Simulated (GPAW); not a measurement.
A computed S K-edge spectrum of one site in a crystal of Na, S and Y, with its zero at a photon energy of about 2457.0 eV (raw 2473.9 eV, less 16.8 eV of added terms; LDA puts this hole about 9 eV below PBE, itself good to a few eV). Method: GPAW, LDA, full core hole (charged cell) in a small cell, dipole transitions, broadening that rises with energy.

Energy from the lowest empty level; intensity scaled to a mean of 1 over the first 20 eV:

```
E (eV)  intensity
  -2.0       0.00
  -1.5       0.00
  -1.0       0.00
  -0.5       0.04
   0.0       0.20
   0.5       0.44
   1.0       0.69
   1.5       0.66
   2.0       0.84
   2.5       1.02
   3.0       1.30
   3.5       1.60
   4.0       1.34
   4.5       1.47
   5.0       1.70
   5.5       1.72
   6.0       1.77
   6.5       1.68
   7.0       1.42
   7.5       1.13
   8.0       0.98
   8.5       0.88
   9.0       0.77
   9.5       0.71
  10.0       0.71
  10.5       0.75
  11.0       0.83
  11.5       0.93
  12.0       0.96
  12.5       0.91
  13.0       0.85
  13.5       0.86
  14.0       0.92
  14.5       0.99
  15.0       1.03
  15.5       1.02
  16.0       0.95
  16.5       0.86
  17.0       0.77
  17.5       0.72
  18.0       0.72
  18.5       0.77
  19.0       0.83
  19.5       0.88
  20.0       0.91
  20.5       0.92
  21.0       0.90
  21.5       0.86
  22.0       0.83
  22.5       0.82
  23.0       0.82
  23.5       0.85
  24.0       0.90
  24.5       0.97
  25.0       1.05
  25.5       1.12
  26.0       1.18
  26.5       1.21
  27.0       1.22
  27.5       1.19
  28.0       1.14
  28.5       1.07
  29.0       0.99
  29.5       0.91
  30.0       0.84
  30.5       0.80
  31.0       0.77
  31.5       0.77
  32.0       0.78
```

Q: Which coordination does this site have?

A K edge sees empty p states; the first features are S p mixed into the empty d states of the Y neighbours, and the broad ones above probably into the cations' higher empty bands. It is atom 2 of NaYS2 (R-3m), with 3 Y at 2.74 Å and 3 Na at 2.91 Å (distorted octahedral, site symmetry 3m). Its main maxima below 24 eV lie at 1.1 eV (0.70), 3.5 eV (1.60), 6.0 eV (1.77), 11.9 eV (0.96), 15.2 eV (1.03) and 20.3 eV (0.92). A near-edge spectrum doesn't fix the structure by itself; it is matched against candidates. The mesh is coarse (0.37 Å⁻¹ between points), so small maxima may be mesh ripples. Lifetime broadening is put in by hand, and intensities beyond about 20 eV depend on it and on the partial waves. The structure is a published determination, not relaxed.

Wall times of the underlying runs (GPAW, LDA, NaYS2, cutoff 500 eV), all on 2 MPI ranks of Arm Neoverse V1, shared host:

| run | atoms | k-mesh | spectrum's k-mesh | empty bands | core hole | wall time |
| --- | --- | --- | --- | --- | --- | --- |
| SCF | 4 | 7×7×7 | – | – | – | 2.4 min |
| core-level spectrum | 12 | 2×2×2 | 3×3×3 | 178 | FCH | 7.7 min |

[Banner, clock and machine lines of the logs are left out without a mark of their own.]

[Logs are printed without paths, hosts, clocks, repeated set-up lines and the standing remarks that a program may print on its own settings, such as how far it seeks lower states.]

[Hosts, paths, dates, database ids (printed as entryN), source tags and the programs' standing remarks are cut or masked in the printed files.]

[Lists of maxima count a maximum above −3 eV only where it reaches 4 % of the highest in the window and stands out from its surroundings by 2 % of it (1.5 % where it reaches 55 %); shoulders and weaker maxima are passed over, and of the rest the first, up to two pre-edge ones and the few strongest are named.]
